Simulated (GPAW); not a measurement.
## GaN: optical spectrum from first principles

Wanted: where GaN starts to absorb, how strongly, and its refractive index. The cell comes from an older database entry, whose edges can differ from later determinations, mostly by under a per cent.

Calculated with GPAW 26.7.0; DFT, PBE, plane-wave PAW (GPAW data sets), scalar-relativistic, RPA, optical limit.

The database entry behind the starting cell differs from later determinations by our own check (about 0.3 % short, ideal inner coordinate), so it need not match the best structure at ambient conditions.

### 1. Starting point

It takes space group P6_3mc (No. 186, hexagonal). The conventional cell has a = 3.180 Å, b = 3.180 Å, c = 5.166 Å, α = 90.00°, β = 90.00°, γ = 120.00°. Nearest to Ga lie 4 N at 1.94 to 1.95 Å. N has 4 Ga at 1.94 to 1.95 Å nearest. Farther neighbours and most contacts between anions are not listed.

As a file:

```cif
data_structure
_symmetry_space_group_name_H-M 'P 1'
_symmetry_Int_Tables_number 1
_cell_length_a 3.1800
_cell_length_b 3.1800
_cell_length_c 5.1660
_cell_angle_alpha 90.000
_cell_angle_beta 90.000
_cell_angle_gamma 120.000
_cell_volume 45.24
loop_
_atom_site_label
_atom_site_type_symbol
_atom_site_fract_x
_atom_site_fract_y
_atom_site_fract_z
_atom_site_occupancy
Ga1 Ga 0.66667 0.33333 0.50000 1
Ga2 Ga 0.33333 0.66667 0.00000 1
N3 N 0.66667 0.33333 0.87500 1
N4 N 0.33333 0.66667 0.37500 1
```

### 2. Ground state

First the ground state: is it a metal or has it a gap?

This step: DFT, PBE, plane-wave PAW (GPAW data sets), scalar-relativistic, ground state (GPAW 26.7.0).

gs.py

```python
from ase import Atoms
from ase.dft.bandgap import bandgap
from gpaw import GPAW, PW, FermiDirac

atoms = Atoms(['Ga', 'Ga', 'N', 'N'],
              cell=[[3.180000000000, 0.000000000000, 0.000000000000],
                    [-1.590000000000, 2.753960784000, 0.000000000000],
                    [0.000000000000, 0.000000000000, 5.166000000000]],
              scaled_positions=[[0.666666666700, 0.333333333300, 0.500000000000],
                                [0.333333333300, 0.666666666700, 0.000000000000],
                                [0.666666666700, 0.333333333300, 0.875000000000],
                                [0.333333333300, 0.666666666700, 0.375000000000]],
              pbc=[True, True, True])
atoms.calc = GPAW(mode=PW(500), xc='PBE', kpts={'size': (12, 12, 5), 'gamma': True},
                  occupations=FermiDirac(0.05), maxiter=150, txt='gs.txt')
print('energy (eV)', atoms.get_potential_energy())
print('Fermi level (eV)', atoms.calc.get_fermi_level())
print('valence electrons', atoms.calc.get_number_of_electrons())
print('gap (eV)', bandgap(atoms.calc, output=None)[0])
print('direct gap (eV)', bandgap(atoms.calc, direct=True, output=None)[0])
atoms.calc.write('gs.gpw')
```

Launch:

```bash
$ OMP_NUM_THREADS=1 python gs.py
```

Numbers of over 12 decimals in the logs are rounded to 6 here.

What it wrote:

```text
__  _  _
 | _ |_)|_||  |
 |__||  | ||/\| - 26.7.0

Versions:
  Python: 3.12.14
  ASE:    3.29.0
  Numpy:  2.5.5
  Scipy:  1.18.1
  Libxc:  7.0.0

Input parameters:
  mode=PW(ecut=500.0),
  kpts=MonkhorstPack(size=(12, 12, 5), gamma=True),
  maxiter=150,
  occupations=Occupations(name='fermi-dirac', width=0.05, fixmagmom=False),
  xc=XC(name='PBE')

Diagonalizing LCAO Hamiltonian
Converting LCAO to pw mode

           N

           Ga
        N

        Ga

Atoms  # Å, Bohr magnetons
|   | symbol |         x |        y |        z |    initial magnetic moments |
| 0 |     Ga |  1.590000 | 0.917987 | 2.583000 | ( 0.0000,  0.0000,  0.0000) |
| 1 |     Ga | -0.000000 | 1.835974 | 0.000000 | ( 0.0000,  0.0000,  0.0000) |
| 2 |      N |  1.590000 | 0.917987 | 4.520250 | ( 0.0000,  0.0000,  0.0000) |
| 3 |      N | -0.000000 | 1.835974 | 1.937250 | ( 0.0000,  0.0000,  0.0000) |

Unit cell  # Å
| periodic |         x |        y |        z |  lengths |     angles |
|      yes |  3.180000 | 0.000000 | 0.000000 | 3.180000 |  90.000000 |
|      yes | -1.590000 | 2.753961 | 0.000000 | 3.180000 |  90.000000 |
|      yes |  0.000000 | 0.000000 | 5.166000 | 5.166000 | 120.000000 |

Number of symmetries: 6
Symmetry operations  # r_c * U_cc + t_c -> r_c
|   | kind |            matrix            |
| 0 |  σ   |  1, 1, 0,  0,-1, 0,  0, 0, 1 |
| 1 |  E   |  1, 0, 0,  0, 1, 0,  0, 0, 1 |
| 2 |  C3  |  0, 1, 0, -1,-1, 0,  0, 0, 1 |
| 3 |  σ   |  0,-1, 0, -1, 0, 0,  0, 0, 1 |
| 4 |  σ   | -1, 0, 0,  1, 1, 0,  0, 0, 1 |
| 5 |  C3  | -1,-1, 0,  1, 0, 0,  0, 0, 1 |

BZ-sampling:
  Number of BZ points: 720
  Number of IBZ points: 81

  Monkhorst-Pack size: [12, 12, 5]
  Monkhorst-Pack shift: [0.041667, 0.041667, 0.0]

K-points  # in reciprocal-cell coordinates
|     |                                coordinates |     weight |
|   0 | ( -0.00000000,  -0.00000000,   0.00000000) | 0.00138889 |
|   1 | ( -0.00000000,  -0.00000000,   0.20000000) | 0.00277778 |
|   2 | ( -0.00000000,  -0.00000000,   0.40000000) | 0.00277778 |
|   3 | (  0.08333333,  -0.00000000,  -0.40000000) | 0.00833333 |
|   4 | (  0.08333333,  -0.00000000,  -0.20000000) | 0.00833333 |
|   5 | (  0.08333333,  -0.00000000,   0.00000000) | 0.00833333 |
|   6 | (  0.08333333,  -0.00000000,   0.20000000) | 0.00833333 |
|   7 | (  0.08333333,  -0.00000000,   0.40000000) | 0.00833333 |
|   8 | (  0.16666667,  -0.08333333,   0.00000000) | 0.00833333 |
|   9 | (  0.16666667,  -0.08333333,   0.20000000) | 0.01666667 |
| ... |                                            |            |
|  80 | (  0.50000000,   0.50000000,   0.40000000) | 0.00833333 |

Plane wave coefficients: 1170
Cutoff: 500.0 eV

Spin-components: 1 (collinear spins)
Bands:           14
Projectors:      20
Spin-degeneracy: 2
Datatype:        complex128

Parallelization:
  kpt:    1
  domain: 1
  band:   1

Density:
  Valence electrons: 16.0
  Components: 1
  Grid points: [18 18 27]
  Charge: 0.0  # |e|

Potential:
  Grid points: [18 18 27]

species:
  Ga:
    name:    Gallium
    id:
    Z:       31.0
    valence: 3
    core:    28
    charge:  0.0  # [|e|]
    compensation charges:
      type: gauss
      rc: 0.37  # [Å]
      lmax: 2
    cutoffs:
      filter: 2.06  # [Å]
      core: 4.17  # [Å]
    projectors
    | kind |    occ | energy [eV] | rcut [Å] |
    |   4s |  2.000 |      -8.945 |    1.164 |
    |   4p |  1.000 |      -2.580 |    1.164 |
    |    s |        |      18.266 |    1.164 |
    |    p |        |      24.631 |    1.164 |
    |    d |        |       0.000 |    1.164 |

    Using partial waves for Ga as LCAO basis

  N:
    name:    Nitrogen
    id:
    Z:       7.0
    valence: 5
    core:    2
    charge:  0.0  # [|e|]
    compensation charges:
      type: gauss
      rc: 0.18  # [Å]
      lmax: 2
    cutoffs:
      filter: 1.11  # [Å]
      core: 0.96  # [Å]
    projectors
    | kind |    occ | energy [eV] | rcut [Å] |
    |   2s |  2.000 |     -18.583 |    0.603 |
    |   2p |  3.000 |      -7.089 |    0.529 |
    |    s |        |       8.629 |    0.603 |
    |    p |        |      20.123 |    0.529 |
    |    d |        |       0.000 |    0.577 |

    Using partial waves for N as LCAO basis

Reference energy: -108732.786066  # eV

eigensolver:
  PPCG
  Converge bands: occupied
  niter=2

density mixing:
  MSR1-Mixer
  Pratt-step length: 0.05
  Maximum mixing coefficient: 0.75
  Old densities: 10
  SVD Regularization: 0.005
  Good broyden scale: 1.0
  Trust region scale: 1.0
  Backstep threshold: 4.0
  History deletion threshold: 6.0
  Fourier metric: weight=20.0, sigma=0.015

occupation numbers:
  Fermi-Dirac:
    width: 0.0500  # eV

poisson solver:
  ecut: 4000.0  # eV

xc functional:
  name: PBE with 2 nearest neighbor stencil

convergence criteria:
- Maximum [total energy] change in last 3 cyles: 0.0005 eV / valence electron
- Maximum integral of absolute [dens]ity change: 0.0001 electrons / valence electron
- Maximum integral of absolute [eigenst]ate change: 4e-08 eV^2 / valence electron
maximum number of iterations: 150

SCF iterations
|iter     |      energy | eigst |  dens |
|iter:   1||  -26.264149 | -0.32 |       |
|iter:   2||  -25.390421 | -1.70 | -0.57 |
|iter:   3||  -22.964176 | -0.35 | -0.63 |
|iter:   4||  -22.961399 | -2.40 | -1.29 |
|iter:   5||  -22.961094c| -3.36 | -1.59 |
|iter:   6||  -22.961175c| -5.03 | -2.84 |
|iter:   7||  -22.961201c| -5.80 | -3.18 |
|iter:   8||  -22.961199c| -6.40 | -3.77 |
|iter:   9||  -22.961199c| -8.08c| -4.47c|

Converged in 9 steps
SCF loop duration: 23.949 s (2.661 s/step)
Energy contributions relative to reference atoms: (reference = -108732.786066)

Energy contributions:
  Kinetic:          65.306913
  Coulomb:         -55.447928
  Zero:              0.000384
  External:          0.000000
  Xc:              -32.820568
  Entropy:          -0.000000
  Spinorbit:         0.000000
  ----------------------------
  Free energy:     -22.961199
  Extrapolated:    -22.961199

dipole moment: (-0.000054, -0.000022, -11.563227)  # |e|*Ang

Fermi level: 7.563
Eigenvalues  # (at kpt = [-0.000, -0.000, 0.000])
| band index |      eig [eV] | occ [0-2] |
|          0 |        -9.505 |     2.000 |
|          1 |        -7.144 |     2.000 |
|          2 |        -0.523 |     2.000 |
|          3 |         5.536 |     2.000 |
|          4 |         5.536 |     2.000 |
|          5 |         6.545 |     2.000 |
|          6 |         6.631 |     2.000 |
|          7 |         6.631 |     2.000 |
|          8 |         8.574 |     0.000 |
|          9 |        10.945 |     0.000 |
|         10 |        15.981 |     0.000 |
|         11 |        16.578 |     0.000 |
|         12 |        16.578 |     0.000 |
|         13 |        17.518 |     0.000 |

Gap: 1.943 eV
Transition (v -> c):
  (s=0, k=0, n=7, [-0.00, -0.00, 0.00]) -> (s=0, k=0, n=8, [-0.00, -0.00, 0.00])
No difference between direct/indirect transitions

--- standard output ---
energy (eV) -22.961199
Fermi level (eV) 7.563436
valence electrons 16.0
gap (eV) 1.943123
direct gap (eV) 1.943123
```

It took 26 s on 1 thread of Arm Neoverse V1, shared host; peak memory 0.17 GiB.

Numbers from this step:

* energy: -22.96 eV
* Fermi energy: 7.563 eV
* gap on the k-mesh: 1.943 eV
* direct gap on the mesh: 1.943 eV
* electrons: 16

There is a gap, 1.94 eV on this mesh (points off the mesh can give less), so no carriers' term is needed.

### 3. Bands for the response

The response needs many more empty bands than the density does.

This step: DFT, PBE, plane-wave PAW (GPAW data sets), scalar-relativistic, bands at fixed density (GPAW 26.7.0).

nscf.py

```python
from ase.dft.bandgap import bandgap
from gpaw import GPAW, FermiDirac

calc = GPAW('gs.gpw').fixed_density(kpts={'size': (15, 15, 8), 'gamma': True}, nbands=53, convergence={'bands': 47},
                                    occupations=FermiDirac(0.001), txt='nscf.txt')
print('gap (eV)', bandgap(calc, output=None)[0])
print('direct gap (eV)', bandgap(calc, direct=True, output=None)[0])
print('top band over the Fermi level (eV)', min(calc.get_eigenvalues(kpt=k)[46] for k in range(len(calc.get_ibz_k_points()))) - calc.get_fermi_level())
calc.write('full.gpw', mode='all')
```

Launch:

```bash
$ OMP_NUM_THREADS=1 python nscf.py
```

What it wrote:

```text
Diagonalizing LCAO Hamiltonian
Converting LCAO to pw mode
convergence criteria:
- Maximum integral of absolute [eigenst]ate change: 4e-08 eV^2 / valence electron
maximum number of iterations: 150

SCF iterations
|iter     |      energy | eigst |  dens |
|iter:   1||             | +3.81 |       |
|iter:   2||             | +2.51 |       |
|iter:   3||             | +1.31 |       |
|iter:   4||             | -0.17 |       |
|iter:   5||             | -1.39 |       |
|iter:   6||             | -2.62 |       |
|iter:   7||             | -3.57 |       |
|iter:   8||             | -4.62 |       |
|iter:   9||             | -5.36 |       |
|iter:  10||             | -6.22 |       |
|iter:  11||             | -6.82 |       |
|iter:  12||             | -7.43c|       |
SCF steps: 12
  __  _  _
 | _ |_)|_||  |
 |__||  | ||/\| - 26.7.0

Versions:
  Python: 3.12.14
  ASE:    3.29.0
  Numpy:  2.5.5
  Scipy:  1.18.1
  Libxc:  7.0.0

Input parameters:
  mode=PW(ecut=500.0),
  convergence={'bands': 47},
  gpts=array([18, 18, 27]),
  kpts=MonkhorstPack(size=(15, 15, 8), gamma=True),
  maxiter=150,
  nbands=53,
  occupations=Occupations(name='fermi-dirac', width=0.001, fixmagmom=False),
  parallel={},
  xc=XC(name='PBE')

--- standard output ---
gap (eV) 1.943123
direct gap (eV) 1.943123
top band over the Fermi level (eV) 39.701462
```

Wall time 4.4 min (1 thread); peak memory 0.39 GiB.

### 4. Dielectric function, RPA

Transitions between filled and empty bands, summed over the zone, give the optical response, so mesh, band count and broadening shape it.

The induced potential is part of this response.

This step: DFT, PBE, plane-wave PAW (GPAW data sets), scalar-relativistic, RPA, optical limit (GPAW 26.7.0).

df.py

```python
from gpaw.response.df import DielectricFunction

df = DielectricFunction('full.gpw', frequencies={'type': 'nonlinear', 'domega0': 0.03, 'omega2': 8},
                        ecut=60,
                        eta=0.2,
                        nbands=47,
                        txt='df.txt')
for direction in ['x', 'z']:
    df.get_dielectric_function(xc='RPA', direction=direction, filename=f'df_{direction}.csv')
```

Launch:

```bash
$ OMP_NUM_THREADS=1 python df.py
```

What it wrote:

```text
Using integrator: PointIntegrator
NonLinearFrequencyDescriptor(from 0.000 to 62.602 eV, 493 points)
Nonperiodic BCs:  [False False False]
Using integrator: PointIntegrator
NonLinearFrequencyDescriptor(from 0.000 to 62.602 eV, 493 points)
Nonperiodic BCs:  [False False False]

Calculating chi0 body with:
    Ground state adapter containing:
    Number of spins: 1
    Number of kpoints: 1800
    Number of irreducible kpoints: 192
    Number of completely occupied states: 8
    Number of partially occupied states: 8

    Linear response parametrization:
    q_c: [0.0, 0.0, 0.0]
    Number of frequency points: 493
    Planewave cutoff: 60.0
    Number of bands: 47
    Number of planewaves: 43
    Broadening (eta): 0.2

Integrating chi0 body.

Symmetries of q_c:
    Direct symmetries (Uq -> q): 6
    Indirect symmetries (TUq -> q): 6
In total 12 allowed symmetries.

192 groups of equivalent kpoints. 89.333333% reduction.

Integral kind: spectral function

Calculating chi0 optical extensions with:
    Ground state adapter containing:
    Number of spins: 1
    Number of kpoints: 1800
    Number of irreducible kpoints: 192
    Number of completely occupied states: 8
    Number of partially occupied states: 8

    Linear response parametrization:
    Number of frequency points: 493
    Planewave cutoff: 60.0
    Number of bands: 47
    Number of planewaves: 43
    Broadening (eta): 0.2
Integrating chi0 head and wings.

Symmetries of q_c:
    Direct symmetries (Uq -> q): 6
    Indirect symmetries (TUq -> q): 6
In total 12 allowed symmetries.

192 groups of equivalent kpoints. 89.333333% reduction.

Integral kind: spectral function wings
```

Run time: 31 s. Hardware: 1 thread; peak memory 0.26 GiB.

This step gave:

- electronic dielectric constant ε∞, mean over x, y and z (by symmetry where fewer were run): 5.562
- main peak of Im epsilon, first axis: 8.139 eV
- centre of weight of the strongest loss peak in the window: 21.48 eV

Some rows of df_x.csv (energy; Re and Im without local fields; Re and Im with them):

```text
0.000000, 5.784144, -0.000000, 5.506208, 0.000000
0.651243, 5.848546, 0.041789, 5.568800, 0.040671
1.347938, 6.102965, 0.123643, 5.817176, 0.121302
2.095014, 6.527903, 0.548452, 6.228669, 0.545061
2.898142, 6.329434, 1.454876, 6.010947, 1.458466
3.763875, 6.389850, 1.536956, 6.014883, 1.534440
4.699832, 7.362164, 2.077948, 6.890569, 2.026837
5.714917, 7.830704, 5.676116, 7.358025, 5.415049
6.819608, 4.814566, 6.704564, 4.276710, 6.362947
8.026317, 2.905069, 7.527001, 2.529303, 6.725694
9.349861, 1.195613, 5.917223, 0.893158, 4.904549
10.808071, 1.240474, 5.487468, 1.336610, 3.918326
12.422601, -2.689705, 3.761224, -1.515631, 4.234056
14.220012, -1.592523, 1.803188, -1.299633, 2.090004
16.233242, -0.914646, 0.900927, -0.843435, 1.028332
18.503643, -0.340560, 0.495247, -0.297220, 0.540442
21.083856, 0.023182, 0.341724, 0.041099, 0.367523
24.041937, 0.296602, 0.221836, 0.309062, 0.216367
27.467452, 0.428864, 0.192084, 0.451539, 0.181173
31.480701, 0.555414, 0.188570, 0.652170, 0.184202
```

Values under the direct gap are tails of Lorentzian lines. The Im ε by photon energy; read off at these points:

```csv
photon energy (eV),E ∥ x,E ∥ z
0.0,0,0
1.0,0.0709,0.0724
2.0,0.527,0.541
3.0,1.32,1.43
4.0,1.65,1.83
5.0,2.84,3.28
6.0,5.81,8.05
6.3,6.13,8.21
7.0,6.52,7.07
8.0,6.65,5.83
8.1,6.85,5.68
9.0,4.74,3.86
9.7,5.09,3.88
10.0,4.30,3.83
11.0,4.39,5.73
11.6,4.99,6.30
11.7,5.00,6.45
12.0,4.72,5.37
13.0,2.97,2.54
14.0,2.18,1.82
15.0,1.55,1.70
16.0,1.09,1.18
17.0,0.925,0.808
18.0,0.560,0.528
19.0,0.506,0.471
20.0,0.429,0.487
21.0,0.374,0.384
22.0,0.322,0.362
23.0,0.270,0.334
24.0,0.218,0.250
25.0,0.229,0.183
26.0,0.231,0.135
27.0,0.209,0.120
28.0,0.157,0.125
29.0,0.114,0.135
30.0,0.152,0.163
31.0,0.172,0.221
32.0,0.186,0.215
33.0,0.161,0.162
34.0,0.151,0.175
35.0,0.166,0.149
36.0,0.155,0.161
```

The Re ε by photon energy:

```csv
photon energy (eV),E ∥ x,E ∥ z
0,5.51,5.67
1,5.66,5.84
2,6.17,6.46
3,5.97,6.53
4,6.48,6.77
5,7.22,7.75
6,6.00,6.37
7,3.90,2.79
8,2.62,0.898
9,1.31,1.00
10,-0.135,1.24
11,1.22,1.71
12,-0.696,-2.06
13,-1.62,-1.85
14,-1.22,-1.19
15,-1.17,-0.987
16,-0.901,-1.02
17,-0.672,-0.712
18,-0.448,-0.432
19,-0.242,-0.166
20,-0.0676,-0.0689
21,0.0345,0.0202
22,0.114,0.121
23,0.216,0.223
24,0.304,0.212
25,0.395,0.285
26,0.423,0.381
27,0.435,0.480
28,0.470,0.539
29,0.552,0.610
30,0.620,0.644
31,0.654,0.671
32,0.646,0.606
33,0.646,0.633
34,0.680,0.648
35,0.687,0.670
36,0.707,0.707
```

The Im ε, E ∥ x has structure finer than the step of the table below, so its rows give means over 2 eV, whole bins alone (the curve runs from 0 to 36 eV). Peaks (eV: height): without local fields 8.1: 7.63, 9.7: 6.22, 11.2: 6.31; with local fields 8.1: 6.88, 11.6: 5.01.

Values under the direct gap are tails of Lorentzian lines. Im ε, E ∥ x against photon energy; means over each step:

```csv
photon energy (eV),without local fields,with local fields
2,0.631,0.629
4,1.83,1.81
6,5.51,5.28
8,6.58,5.98
10,5.42,4.31
12,4.73,4.39
14,1.89,2.17
16,1.00,1.14
18,0.563,0.631
20,0.394,0.430
22,0.306,0.319
24,0.235,0.230
26,0.236,0.229
28,0.171,0.155
30,0.189,0.141
32,0.169,0.179
34,0.140,0.158
```

Table of reflectivity at normal incidence by photon energy; read off at these points:

```csv
photon energy (eV),E ∥ x (%),E ∥ z (%)
0.0,16.2,16.7
1.0,16.7,17.2
2.0,18.2,19.1
3.0,18.3,19.8
4.0,19.9,20.8
5.0,23.1,24.7
6.0,27.2,32.3
7.0,28.4,30.7
8.0,29.7,30.3
8.4,32.2,29.2
9.0,25.3,22.4
10.0,29.5,21.5
11.0,24.1,28.1
12.0,33.8,42.6
12.7,40.5,46.9
13.0,40.1,44.1
13.3,41.0,43.4
14.0,37.3,38.6
15.0,40.7,35.9
15.8,41.2,42.2
16.0,40.8,42.2
16.4,40.5,45.2
17.0,37.7,41.7
17.7,42.0,43.2
18.0,40.1,40.8
19.0,32.3,29.5
20.0,25.2,23.7
21.0,20.6,21.2
22.0,16.8,15.9
23.0,11.9,11.3
24.0,8.24,12.2
25.0,5.49,9.05
26.0,4.84,5.70
27.0,4.51,3.40
28.0,3.67,2.48
29.0,2.29,1.67
30.0,1.61,1.42
31.0,1.36,1.39
32.0,1.47,1.94
33.0,1.40,1.52
34.0,1.11,1.42
35.0,1.10,1.18
36.0,0.944,0.958
```

Refractive index n and extinction k against photon energy:

```csv
photon energy (eV),"n, E ∥ x","k, E ∥ x","n, E ∥ z","k, E ∥ z"
0,2.35,0,2.38,0
1,2.38,0.0149,2.42,0.0150
2,2.49,0.106,2.54,0.106
3,2.46,0.269,2.57,0.278
4,2.57,0.321,2.63,0.348
5,2.74,0.518,2.84,0.576
6,2.68,1.08,2.88,1.40
7,2.40,1.36,2.28,1.55
8,2.21,1.50,1.84,1.58
9,1.76,1.34,1.58,1.22
10,1.44,1.49,1.62,1.18
11,1.70,1.29,1.96,1.46
12,1.43,1.65,1.36,1.98
13,0.938,1.58,0.803,1.58
14,0.799,1.36,0.701,1.29
15,0.621,1.25,0.700,1.22
16,0.507,1.08,0.520,1.14
17,0.485,0.953,0.427,0.946
18,0.367,0.763,0.354,0.747
19,0.399,0.633,0.408,0.577
20,0.428,0.501,0.460,0.530
21,0.453,0.413,0.450,0.427
22,0.478,0.337,0.501,0.361
23,0.530,0.255,0.559,0.299
24,0.583,0.187,0.520,0.240
25,0.653,0.176,0.558,0.164
26,0.673,0.172,0.626,0.108
27,0.677,0.154,0.698,0.0861
28,0.695,0.113,0.739,0.0843
29,0.747,0.0766,0.785,0.0861
30,0.793,0.0959,0.809,0.101
31,0.816,0.106,0.830,0.133
32,0.812,0.115,0.790,0.136
33,0.810,0.0992,0.802,0.101
34,0.829,0.0908,0.812,0.108
35,0.835,0.0995,0.823,0.0906
36,0.846,0.0917,0.846,0.0950
```

At chosen wavelengths:

```csv
wavelength (nm),n x,k x,R (%) x,1/α x,n z,k z,R (%) z,1/α z
800,2.44,0.037,17.5,1.7 µm,2.48,0.034,18.0,1.9 µm
532,2.54,0.183,19.2,231 nm,2.60,0.174,19.9,243 nm
450,2.53,0.272,19.2,132 nm,2.56,0.223,19.5,161 nm
365,2.51,0.323,19.3,90 nm,2.59,0.365,20.4,80 nm
308,2.57,0.331,20.1,74 nm,2.63,0.359,21.0,68 nm
248,2.74,0.518,23.1,38 nm,2.84,0.576,24.7,34 nm
193,2.62,1.246,28.5,12 nm,2.52,1.601,32.6,9.6 nm
```

Below the direct gap, k and the depth come from the tails of the Lorentzian lines, not from transitions.

Rows near the edge hang on the gap, which this functional as a rule makes too small, and phonon-assisted absorption is left out.

At 1064 nm the birefringence n(z) − n(x) is +0.036: the crystal is uniaxial positive at this level.

### 5. Summary of results

```yaml
electronic_dielectric_constant_eps_infinity_mean_over_x_y_and_z_by_symmetry_where_fewer_were_run_rpa: 5.56
main_peak_of_im_epsilon_first_axis: 8.14 eV
centre_of_weight_of_the_strongest_loss_peak_in_the_window_first_axis: 21.5 eV
```

In words: At this level (PBE, RPA) GaN has a mean ε∞ = 5.56 and n = 2.37 at 1550 nm (E ∥ x), and Im ε peaks at 8.1 eV (E ∥ x). On the mesh the gap is 1.94 eV and the least direct gap 1.94 eV. Local fields change the static value along x from 5.78 to 5.51 (-5 %). Distinct maxima of Im ε, read by a parabola through the highest points, lie at 7.07 eV (6.6), 8.14 eV (6.9), 9.68 eV (5.1) and 11.66 eV (5.0) for E ∥ x. The static values by axis are 5.51 (x), 5.67 (z). At 1064 nm the birefringence n(z) − n(x) is +0.036: the crystal is uniaxial positive at this level. Excitons and phonon-assisted transitions are missing; PBE gaps are as a rule too small, which pulls the onset down and ε∞ up. The sum runs over mesh points, so small or evenly spaced maxima can still be ripples of the mesh.

[Machine, clock and banner lines and Python warnings are left out of the logs.]

[Logs are printed without paths, hosts, clocks, repeated set-up lines and the standing remarks that a program may print on its own settings, such as how far it seeks lower states.]

[Hosts, paths, dates, database ids (printed as entryN), source tags and the programs' standing remarks are cut or masked in the printed files.]
